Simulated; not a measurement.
# Pulling apart: apex to apex contact, between Ag (111) faces with pyramids, part 3 of 6

When does the contact break, and what does it conduct before?

The experiment to be reproduced. At 4.2 K the conductance histogram of silver contacts is dominated by one sharp peak at 1 G0 (Thijssen et al., Phys. Rev. Lett. (2006), arXiv:cond-mat/0509376).

DFT PBE, plane waves, PAW; relaxation of a junction, electrodes held but for their tips (the session's first sound run).

So far, conductance of the junction (G₀): step 3 (transmission between the leads, displacement -1 Å) 1.02.

**5. Transmission between the leads, displacement -0.7 Å**

This step: DFT PBE, plane waves, PAW; transmission of a junction between electrodes.

The transmission is computed for this geometry in the same way.

File input.yaml:

```yaml
crystal:
  lattice:
    - [8.8034794258, 0.0, 0.0]
    - [4.4017397129, 7.6240368244, 0.0]
    - [0.0, 0.0, 23.1696358756]
  atoms:
    - { symbol: Ag, position: [0.722222222, 0.722222222, -3.0e-10] }
    - { symbol: Ag, position: [0.722222222, 0.055555556, -3.0e-10] }
    - { symbol: Ag, position: [0.722222222, 0.388888889, -3.0e-10] }
    - { symbol: Ag, position: [0.055555556, 0.722222222, -3.0e-10] }
    - { symbol: Ag, position: [0.0555555557, 0.0555555557, -3.0e-10] }
    - { symbol: Ag, position: [0.0555555557, 0.3888888887, -3.0e-10] }
    - { symbol: Ag, position: [0.388888889, 0.722222222, -3.0e-10] }
    - { symbol: Ag, position: [0.3888888887, 0.0555555557, -3.0e-10] }
    - { symbol: Ag, position: [0.388888889, 0.388888889, -3.0e-10] }
    - { symbol: Ag, position: [0.8333333333, 0.8333333333, 0.1034113622] }
    - { symbol: Ag, position: [0.833333333, 0.166666667, 0.1034113622] }
    - { symbol: Ag, position: [0.833333333, 0.5, 0.1034113622] }
    - { symbol: Ag, position: [0.166666667, 0.833333333, 0.1034113622] }
    - { symbol: Ag, position: [0.1666666667, 0.1666666667, 0.1034113622] }
    - { symbol: Ag, position: [0.166666667, 0.5, 0.1034113622] }
    - { symbol: Ag, position: [0.5, 0.833333333, 0.1034113622] }
    - { symbol: Ag, position: [0.5, 0.166666667, 0.1034113622] }
    - { symbol: Ag, position: [0.5, 0.5, 0.1034113622] }
    - { symbol: Ag, position: [0.9444444443, 0.9444444443, 0.2068227252] }
    - { symbol: Ag, position: [0.944444444, 0.277777778, 0.2068227252] }
    - { symbol: Ag, position: [0.9444444443, 0.6111111113, 0.2068227252] }
    - { symbol: Ag, position: [0.277777778, 0.944444444, 0.2068227252] }
    - { symbol: Ag, position: [0.277777778, 0.277777778, 0.2068227252] }
    - { symbol: Ag, position: [0.277777778, 0.611111111, 0.2068227252] }
    - { symbol: Ag, position: [0.6111111113, 0.9444444443, 0.2068227252] }
    - { symbol: Ag, position: [0.611111111, 0.277777778, 0.2068227252] }
    - { symbol: Ag, position: [0.611111111, 0.611111111, 0.2068227252] }
    - { symbol: Ag, position: [0.3874459564, 0.3874459564, 0.3022877949] }
    - { symbol: Ag, position: [0.7251080873, 0.3874459564, 0.3022877949] }
    - { symbol: Ag, position: [0.3874459564, 0.7251080873, 0.3022877949] }
    - { symbol: Ag, position: [0.5, 0.5, 0.3927025775] }
    - { symbol: Ag, position: [0.5, 0.5, 0.50388606] }
    - { symbol: Ag, position: [0.6125540436, 0.6125540436, 0.5943008425] }
    - { symbol: Ag, position: [0.2748919127, 0.6125540436, 0.5943008425] }
    - { symbol: Ag, position: [0.6125540436, 0.2748919127, 0.5943008425] }
    - { symbol: Ag, position: [0.388888889, 0.388888889, 0.6897659122] }
    - { symbol: Ag, position: [0.388888889, 0.722222222, 0.6897659122] }
    - { symbol: Ag, position: [0.3888888887, 0.0555555557, 0.6897659122] }
    - { symbol: Ag, position: [0.722222222, 0.388888889, 0.6897659122] }
    - { symbol: Ag, position: [0.722222222, 0.722222222, 0.6897659122] }
    - { symbol: Ag, position: [0.722222222, 0.055555556, 0.6897659122] }
    - { symbol: Ag, position: [0.0555555557, 0.3888888887, 0.6897659122] }
    - { symbol: Ag, position: [0.055555556, 0.722222222, 0.6897659122] }
    - { symbol: Ag, position: [0.0555555557, 0.0555555557, 0.6897659122] }
    - { symbol: Ag, position: [0.5, 0.5, 0.7931772752] }
    - { symbol: Ag, position: [0.5, 0.833333333, 0.7931772752] }
    - { symbol: Ag, position: [0.5, 0.166666667, 0.7931772752] }
    - { symbol: Ag, position: [0.833333333, 0.5, 0.7931772752] }
    - { symbol: Ag, position: [0.8333333333, 0.8333333333, 0.7931772752] }
    - { symbol: Ag, position: [0.833333333, 0.166666667, 0.7931772752] }
    - { symbol: Ag, position: [0.166666667, 0.5, 0.7931772752] }
    - { symbol: Ag, position: [0.166666667, 0.833333333, 0.7931772752] }
    - { symbol: Ag, position: [0.1666666667, 0.1666666667, 0.7931772752] }
    - { symbol: Ag, position: [0.611111111, 0.611111111, 0.8965886377] }
    - { symbol: Ag, position: [0.6111111113, 0.9444444443, 0.8965886377] }
    - { symbol: Ag, position: [0.611111111, 0.277777778, 0.8965886377] }
    - { symbol: Ag, position: [0.9444444443, 0.6111111113, 0.8965886377] }
    - { symbol: Ag, position: [0.9444444443, 0.9444444443, 0.8965886377] }
    - { symbol: Ag, position: [0.944444444, 0.277777778, 0.8965886377] }
    - { symbol: Ag, position: [0.277777778, 0.611111111, 0.8965886377] }
    - { symbol: Ag, position: [0.277777778, 0.944444444, 0.8965886377] }
    - { symbol: Ag, position: [0.277777778, 0.277777778, 0.8965886377] }
kpoints:
  mp_grid: { grid: [4, 4, 1] }
scf:
  occupations: { method: fermi_dirac, width: 0.1 }
hamiltonian:
  xc: pbe
output:
  transmission:
    leads: [[53, 0]]
    e_range: [-0.28, 0.28]
    de: 0.035
    kmesh: [4, 4]
  write_potential: true
  write_density: true
  volumetric_format: npy
```

Run with:

```bash
> dft run input.yaml --threads 8 --pin off --max-ram 20480MiB --backend cpu --events-out ev --progress --plain --runs-dir out
```

Numbers of over 12 decimals in the logs are rounded to 6 here.

What it wrote:

```text
[...]
Crystal: 62 atoms, lattice volume = 1555.101 Å³
Basis set: ecut = 420 eV, 30431 PW (Γ)
Bands: 707, of which v1, the nominal top of the filled ones, is band 589 counted from 1 (588 counted from 0)
Symmetry: 12 space group operations
[...]
k-points: 4 of 16
[...]
SCF iter   1: F=—  HF=-470604.820065 eV  |F-HF|=—  |Δ(HF+E_count)|=         —  Δρ=1.34e-3  dr2=5.96e-2  ethr=1.77e-3  ⟨swp⟩=5.0  Hψ=9144  notcnv=0  defer=335
[...]
SCF iter   8: F=-470604.808044 eV  HF=-470604.808044 eV  |F-HF|=6.29e-9  |Δ(HF+E_count)|=   2.36e-7  Δρ=1.37e-6  dr2=3.16e-8  ethr=8.49e-12  ⟨swp⟩=12.5  Hψ=12981  notcnv=0
SCF 1 converged in 8 iterations: F = -470604.808044 eV  dr2 = 3.16e-8
[...]
transmission: 19 of 116 steps passed
transmission: 29 of 116 steps passed
[...]
transmission: 116 of 116 steps passed
[...]
SCF converged after 8 iterations
Free energy (F): -470604.808044 eV
[...]
Internal energy: -470604.107507 eV  (E = F + TS)
E sigma→0 (E₀):  -470604.457776 eV
Entropy (-TS):   -0.700537 eV (-11.299 meV/atom)
Fermi energy:    10.395280 eV
[...]
--- Band table (eV) ---
  k-point 0: bands = [... 585 lower, 9.5256, 9.5256, 9.6934, 9.7081, 9.9067, 10.1381, 10.4281, 10.4281, ... 114 higher]
  k-point 1: bands = [... 585 lower, 9.7117, 9.8768, 10.0671, 10.0931, 10.2890, 10.4015, 10.4611, 10.6429, ... 114 higher]
  k-point 2: bands = [... 585 lower, 10.3024, 10.3082, 10.3406, 10.3601, 10.4083, 10.6026, 10.7921, 10.8390, ... 114 higher]
  k-point 3: bands = [... 585 lower, 10.1738, 10.3375, 10.3979, 10.4784, 10.5319, 10.6223, 10.8240, 10.8969, ... 114 higher]
--- Transmission ---
  basis      : 583 plane waves across, 29 finite elements along
  points     : 4, standing for a mesh of 4 x 4
[...]
filled         : 9.4 meV over the level at which it is neutral
    channels       : 7.687500e0 a spin
[...]
junction   : crystal 0 to crystal 0, -0.50 to 20.27 Å
    transmission   : 1.019636e0 a spin
[...]
resistance     : 7.4796e-3 Ω µm² beyond half of each lead's own
```

Run time: 14 min. Hardware: 8 threads of AMD EPYC 7R43, shared host; peak memory 14 GiB; 1.5 h of CPU time.

This step gave:

```
energy at zero smearing                                      : -470604.4578 eV
transmission at the energy nearest the Fermi level, one spin : 1.020
step of the lead's Hamiltonian                               : 23.7 meV
conductance of the junction                                  : 1.006 G₀
```

Table of transmission, one spin by energy, zero at the Fermi level:

| energy (eV) | transmission, one spin |
| --- | --- |
| -0.280 | 0.961 |
| -0.245 | 0.947 |
| -0.210 | 0.950 |
| -0.175 | 0.954 |
| -0.140 | 0.957 |
| -0.105 | 0.963 |
| -0.070 | 0.977 |
| -0.035 | 1.00 |
| 0.000 | 1.02 |
| 0.035 | 1.01 |
| 0.070 | 0.999 |
| 0.105 | 0.986 |
| 0.140 | 0.973 |
| 0.175 | 0.938 |
| 0.210 | 0.926 |
| 0.245 | 0.853 |
| 0.280 | 0.842 |

The conductance is 1.01 G₀. The conductance is 0.99 times that of the last run that gave one. The lead's Hamiltonian steps by 23.7 meV, which the program lets pass, though it counts in the error estimate.

**6. Relaxation of the scattering region, displacement -0.4 Å**

This step: DFT PBE, plane waves, PAW; relaxation of a junction, electrodes held but for their tips.

The electrodes are moved to a displacement of -0.4 Å, starting from the last relaxed geometry, with the added length put in thirds behind each tip atom and into one gap between the tips; the free atoms then relax.

The cell differs from the one that the last finished run ended in (c 23.170 → 23.470 Å).

File input.yaml:

```yaml
crystal:
  lattice:
    - [8.8034794258, 0.0, 0.0]
    - [4.4017397129, 7.6240368244, 0.0]
    - [0.0, 0.0, 23.4696358756]
  atoms:
    - { symbol: Ag, position: [0.722222222, 0.722222222, 0.0] }
    - { symbol: Ag, position: [0.722222222, 0.055555556, 0.0] }
    - { symbol: Ag, position: [0.722222222, 0.388888889, 0.0] }
    - { symbol: Ag, position: [0.055555556, 0.722222222, 0.0] }
    - { symbol: Ag, position: [0.055555556, 0.055555556, 0.0] }
    - { symbol: Ag, position: [0.055555556, 0.388888889, 0.0] }
    - { symbol: Ag, position: [0.388888889, 0.722222222, 0.0] }
    - { symbol: Ag, position: [0.388888889, 0.055555556, 0.0] }
    - { symbol: Ag, position: [0.388888889, 0.388888889, 0.0] }
    - { symbol: Ag, position: [0.833333333, 0.833333333, 0.102089509] }
    - { symbol: Ag, position: [0.833333333, 0.166666667, 0.102089509] }
    - { symbol: Ag, position: [0.833333333, 0.5, 0.102089509] }
    - { symbol: Ag, position: [0.166666667, 0.833333333, 0.102089509] }
    - { symbol: Ag, position: [0.166666667, 0.166666667, 0.102089509] }
    - { symbol: Ag, position: [0.166666667, 0.5, 0.102089509] }
    - { symbol: Ag, position: [0.5, 0.833333333, 0.102089509] }
    - { symbol: Ag, position: [0.5, 0.166666667, 0.102089509] }
    - { symbol: Ag, position: [0.5, 0.5, 0.102089509] }
    - { symbol: Ag, position: [0.944444444, 0.944444444, 0.204179019] }
    - { symbol: Ag, position: [0.944444444, 0.277777778, 0.204179019] }
    - { symbol: Ag, position: [0.944444444, 0.611111111, 0.204179019] }
    - { symbol: Ag, position: [0.277777778, 0.944444444, 0.204179019] }
    - { symbol: Ag, position: [0.277777778, 0.277777778, 0.204179019] }
    - { symbol: Ag, position: [0.277777778, 0.611111111, 0.204179019] }
    - { symbol: Ag, position: [0.611111111, 0.944444444, 0.204179019] }
    - { symbol: Ag, position: [0.611111111, 0.277777778, 0.204179019] }
    - { symbol: Ag, position: [0.611111111, 0.611111111, 0.204179019] }
    - { symbol: Ag, position: [0.387445956, 0.387445956, 0.298423809] }
    - { symbol: Ag, position: [0.725108087, 0.387445956, 0.298423809] }
    - { symbol: Ag, position: [0.387445956, 0.725108087, 0.298423809] }
    - { symbol: Ag, position: [0.5, 0.5, 0.391943692] }
    - { symbol: Ag, position: [0.5, 0.5, 0.505966799] }
    - { symbol: Ag, position: [0.612554044, 0.612554044, 0.599486681] }
    - { symbol: Ag, position: [0.274891913, 0.612554044, 0.599486681] }
    - { symbol: Ag, position: [0.612554044, 0.274891913, 0.599486681] }
    - { symbol: Ag, position: [0.388888889, 0.388888889, 0.693731471] }
    - { symbol: Ag, position: [0.388888889, 0.722222222, 0.693731471] }
    - { symbol: Ag, position: [0.388888889, 0.055555556, 0.693731471] }
    - { symbol: Ag, position: [0.722222222, 0.388888889, 0.693731471] }
    - { symbol: Ag, position: [0.722222222, 0.722222222, 0.693731471] }
    - { symbol: Ag, position: [0.722222222, 0.055555556, 0.693731471] }
    - { symbol: Ag, position: [0.055555556, 0.388888889, 0.693731471] }
    - { symbol: Ag, position: [0.055555556, 0.722222222, 0.693731471] }
    - { symbol: Ag, position: [0.055555556, 0.055555556, 0.693731471] }
    - { symbol: Ag, position: [0.5, 0.5, 0.795820981] }
    - { symbol: Ag, position: [0.5, 0.833333333, 0.795820981] }
    - { symbol: Ag, position: [0.5, 0.166666667, 0.795820981] }
    - { symbol: Ag, position: [0.833333333, 0.5, 0.795820981] }
    - { symbol: Ag, position: [0.833333333, 0.833333333, 0.795820981] }
    - { symbol: Ag, position: [0.833333333, 0.166666667, 0.795820981] }
    - { symbol: Ag, position: [0.166666667, 0.5, 0.795820981] }
    - { symbol: Ag, position: [0.166666667, 0.833333333, 0.795820981] }
    - { symbol: Ag, position: [0.166666667, 0.166666667, 0.795820981] }
    - { symbol: Ag, position: [0.611111111, 0.611111111, 0.897910491] }
    - { symbol: Ag, position: [0.611111111, 0.944444444, 0.897910491] }
    - { symbol: Ag, position: [0.611111111, 0.277777778, 0.897910491] }
    - { symbol: Ag, position: [0.944444444, 0.611111111, 0.897910491] }
    - { symbol: Ag, position: [0.944444444, 0.944444444, 0.897910491] }
    - { symbol: Ag, position: [0.944444444, 0.277777778, 0.897910491] }
    - { symbol: Ag, position: [0.277777778, 0.611111111, 0.897910491] }
    - { symbol: Ag, position: [0.277777778, 0.944444444, 0.897910491] }
    - { symbol: Ag, position: [0.277777778, 0.277777778, 0.897910491] }
kpoints:
  mp_grid: { grid: [2, 2, 1] }
scf:
  occupations: { method: fermi_dirac, width: 0.1 }
hamiltonian:
  xc: pbe
relax:
  constraints:
    - { sites: [0, 1, 2, 3, 4, 5, 6, 7, 8, 9, 10, 11, 12, 13, 14, 15, 16, 17, 18, 19, 20, 21, 22, 23, 24, 25, 26, 35, 36, 37, 38, 39, 40, 41, 42, 43, 44, 45, 46, 47, 48, 49, 50, 51, 52, 53, 54, 55, 56, 57, 58, 59, 60, 61] }
  f_tol: 0.06
  max_steps: 35
basis:
  ecutwfc: "350 eV"
```

What it wrote:

```text
[...]
Crystal: 62 atoms, lattice volume = 1575.236 Å³
Basis set: ecut = 350 eV, 23549 PW (Γ), exchange–correlation on 108×108×288 points (8 copies of the dense FFT grid, shifted against one another)
Bands: 707, of which v1, the nominal top of the filled ones, is band 589 counted from 1 (588 counted from 0)
Symmetry: 12 space group operations
[...]
k-points: 2 of 4
[...]
- { symbol: Ag, position: [0.055556, 0.388889, -3.3870967186902616e-10] }
    - { symbol: Ag, position: [0.388889, 0.722222222, -3.3870967186902616e-10] }
    - { symbol: Ag, position: [0.388889, 0.055556, -3.3870967186902616e-10] }
[...]
- { symbol: Ag, position: [0.944444, 0.277777778, 0.897910] }
    - { symbol: Ag, position: [0.277778, 0.611111111, 0.897910] }
    - { symbol: Ag, position: [0.277778, 0.944444444, 0.897910] }
    - { symbol: Ag, position: [0.277778, 0.277777778, 0.897910] }
[key lines of the parts left out:]
SCF converged after 6 iterations
Free energy (F): -470603.010938 eV
Fermi energy:    10.221042 eV
```

The job ended after 60 s (8 threads; peak memory 6 GiB).

Step by step:

| step | energy less that of the first step (eV) | largest force component (eV/Å) |
| --- | --- | --- |
| 1 | 0.0000 | 0.1742 |
| 2 | -0.0260 | 0.0683 |
| 3 | -0.0292 | 0.0026 |

The run keeps the 12 symmetry operations that it works with, so distortions that break them were not tested.

The atoms that moved most (Å):

| atom | dx | dy | dz | length |
| --- | --- | --- | --- | --- |
| Ag28 | 0.026 | 0.015 | 0.028 | 0.041 |
| Ag33 | -0.026 | -0.015 | -0.028 | 0.041 |
| Ag29 | -0.026 | 0.015 | 0.028 | 0.041 |
| Ag30 | 0.000 | -0.030 | 0.028 | 0.041 |
| Ag34 | 0.026 | -0.015 | -0.028 | 0.041 |
| Ag35 | 0.000 | 0.030 | -0.028 | 0.041 |
| Ag32 | 0.000 | 0.000 | -0.017 | 0.017 |
| Ag31 | 0.000 | 0.000 | 0.017 | 0.017 |

The largest force component on a free atom ends at 0.003 eV/Å, under the limit of 0.06. 

**7. The open system, displacement -0.4 Å**

This step: DFT PBE, plane waves, PAW; transmission of a junction between electrodes.

The transmission is computed for this geometry in the same way.

File input.yaml:

```yaml
crystal:
  lattice:
    - [8.8034794258, 0.0, 0.0]
    - [4.4017397129, 7.6240368244, 0.0]
    - [0.0, 0.0, 23.4696358756]
  atoms:
    - { symbol: Ag, position: [0.722222222, 0.722222222, -3.0e-10] }
    - { symbol: Ag, position: [0.722222222, 0.055555556, -3.0e-10] }
    - { symbol: Ag, position: [0.722222222, 0.388888889, -3.0e-10] }
    - { symbol: Ag, position: [0.055555556, 0.722222222, -3.0e-10] }
    - { symbol: Ag, position: [0.0555555557, 0.0555555557, -3.0e-10] }
    - { symbol: Ag, position: [0.0555555557, 0.3888888887, -3.0e-10] }
    - { symbol: Ag, position: [0.388888889, 0.722222222, -3.0e-10] }
    - { symbol: Ag, position: [0.3888888887, 0.0555555557, -3.0e-10] }
    - { symbol: Ag, position: [0.388888889, 0.388888889, -3.0e-10] }
    - { symbol: Ag, position: [0.8333333333, 0.8333333333, 0.1020895092] }
    - { symbol: Ag, position: [0.833333333, 0.166666667, 0.1020895092] }
    - { symbol: Ag, position: [0.833333333, 0.5, 0.1020895092] }
    - { symbol: Ag, position: [0.166666667, 0.833333333, 0.1020895092] }
    - { symbol: Ag, position: [0.1666666667, 0.1666666667, 0.1020895092] }
    - { symbol: Ag, position: [0.166666667, 0.5, 0.1020895092] }
    - { symbol: Ag, position: [0.5, 0.833333333, 0.1020895092] }
    - { symbol: Ag, position: [0.5, 0.166666667, 0.1020895092] }
    - { symbol: Ag, position: [0.5, 0.5, 0.1020895092] }
    - { symbol: Ag, position: [0.9444444443, 0.9444444443, 0.2041790192] }
    - { symbol: Ag, position: [0.944444444, 0.277777778, 0.2041790192] }
    - { symbol: Ag, position: [0.9444444443, 0.6111111113, 0.2041790192] }
    - { symbol: Ag, position: [0.277777778, 0.944444444, 0.2041790192] }
    - { symbol: Ag, position: [0.277777778, 0.277777778, 0.2041790192] }
    - { symbol: Ag, position: [0.277777778, 0.611111111, 0.2041790192] }
    - { symbol: Ag, position: [0.6111111113, 0.9444444443, 0.2041790192] }
    - { symbol: Ag, position: [0.611111111, 0.277777778, 0.2041790192] }
    - { symbol: Ag, position: [0.611111111, 0.611111111, 0.2041790192] }
    - { symbol: Ag, position: [0.3894207971, 0.3894207971, 0.2996327479] }
    - { symbol: Ag, position: [0.7211584058, 0.3894207971, 0.2996327479] }
    - { symbol: Ag, position: [0.3894207971, 0.7211584058, 0.2996327479] }
    - { symbol: Ag, position: [0.5, 0.5, 0.3926747237] }
    - { symbol: Ag, position: [0.5, 0.5, 0.5052357666] }
    - { symbol: Ag, position: [0.6105792029, 0.6105792029, 0.5982777424] }
    - { symbol: Ag, position: [0.2788415942, 0.6105792029, 0.5982777424] }
    - { symbol: Ag, position: [0.6105792029, 0.2788415942, 0.5982777424] }
    - { symbol: Ag, position: [0.388888889, 0.388888889, 0.6937314712] }
    - { symbol: Ag, position: [0.388888889, 0.722222222, 0.6937314712] }
    - { symbol: Ag, position: [0.3888888887, 0.0555555557, 0.6937314712] }
    - { symbol: Ag, position: [0.722222222, 0.388888889, 0.6937314712] }
    - { symbol: Ag, position: [0.722222222, 0.722222222, 0.6937314712] }
    - { symbol: Ag, position: [0.722222222, 0.055555556, 0.6937314712] }
    - { symbol: Ag, position: [0.0555555557, 0.3888888887, 0.6937314712] }
    - { symbol: Ag, position: [0.055555556, 0.722222222, 0.6937314712] }
    - { symbol: Ag, position: [0.0555555557, 0.0555555557, 0.6937314712] }
    - { symbol: Ag, position: [0.5, 0.5, 0.7958209812] }
    - { symbol: Ag, position: [0.5, 0.833333333, 0.7958209812] }
    - { symbol: Ag, position: [0.5, 0.166666667, 0.7958209812] }
    - { symbol: Ag, position: [0.833333333, 0.5, 0.7958209812] }
    - { symbol: Ag, position: [0.8333333333, 0.8333333333, 0.7958209812] }
    - { symbol: Ag, position: [0.833333333, 0.166666667, 0.7958209812] }
    - { symbol: Ag, position: [0.166666667, 0.5, 0.7958209812] }
    - { symbol: Ag, position: [0.166666667, 0.833333333, 0.7958209812] }
    - { symbol: Ag, position: [0.1666666667, 0.1666666667, 0.7958209812] }
    - { symbol: Ag, position: [0.611111111, 0.611111111, 0.8979104907] }
    - { symbol: Ag, position: [0.6111111113, 0.9444444443, 0.8979104907] }
    - { symbol: Ag, position: [0.611111111, 0.277777778, 0.8979104907] }
    - { symbol: Ag, position: [0.9444444443, 0.6111111113, 0.8979104907] }
    - { symbol: Ag, position: [0.9444444443, 0.9444444443, 0.8979104907] }
    - { symbol: Ag, position: [0.944444444, 0.277777778, 0.8979104907] }
    - { symbol: Ag, position: [0.277777778, 0.611111111, 0.8979104907] }
    - { symbol: Ag, position: [0.277777778, 0.944444444, 0.8979104907] }
    - { symbol: Ag, position: [0.277777778, 0.277777778, 0.8979104907] }
kpoints:
  mp_grid: { grid: [4, 4, 1] }
scf:
  occupations: { method: fermi_dirac, width: 0.1 }
hamiltonian:
  xc: pbe
output:
  transmission:
    leads: [[53, 0]]
    e_range: [-0.28, 0.28]
    de: 0.035
    kmesh: [4, 4]
  write_potential: true
  write_density: true
  volumetric_format: npy
```

What it wrote:

```text
[...]
Crystal: 62 atoms, lattice volume = 1575.236 Å³
Basis set: ecut = 420 eV, 30769 PW (Γ)
Bands: 707, of which v1, the nominal top of the filled ones, is band 589 counted from 1 (588 counted from 0)
Symmetry: 12 space group operations
[...]
k-points: 4 of 16
[...]
--- Transmission ---
  basis      : 583 plane waves across, 29 finite elements along
  points     : 4, standing for a mesh of 4 x 4
[...]
filled         : 9.4 meV over the level at which it is neutral
    channels       : 7.687500e0 a spin
[...]
junction   : crystal 0 to crystal 0, -0.50 to 20.57 Å
    transmission   : 9.972692e-1 a spin
[...]
resistance     : 7.6281e-3 Ω µm² beyond half of each lead's own
[key lines of the parts left out:]
SCF converged after 8 iterations
Free energy (F): -470604.908547 eV
Fermi energy:    10.204918 eV
```

It took 14 min on 8 threads; peak memory 14 GiB; 1.5 h of CPU time.

The conductance is 0.989 G₀. The conductance is 0.98 times that of the last run that gave one. The lead's Hamiltonian steps by 23.8 meV, which the program lets pass, though it counts in the error estimate. The largest term of the program's error estimate is 7 %, from the k-mesh.

(Part 3 of 6 ends here.)

[Logs are printed without paths, hosts, clocks, repeated set-up lines and the standing remarks that a program may print on its own settings, such as how far it seeks lower states.]

[Hosts, paths, dates, database ids (printed as entryN), source tags and the programs' standing remarks are cut or masked in the printed files.]
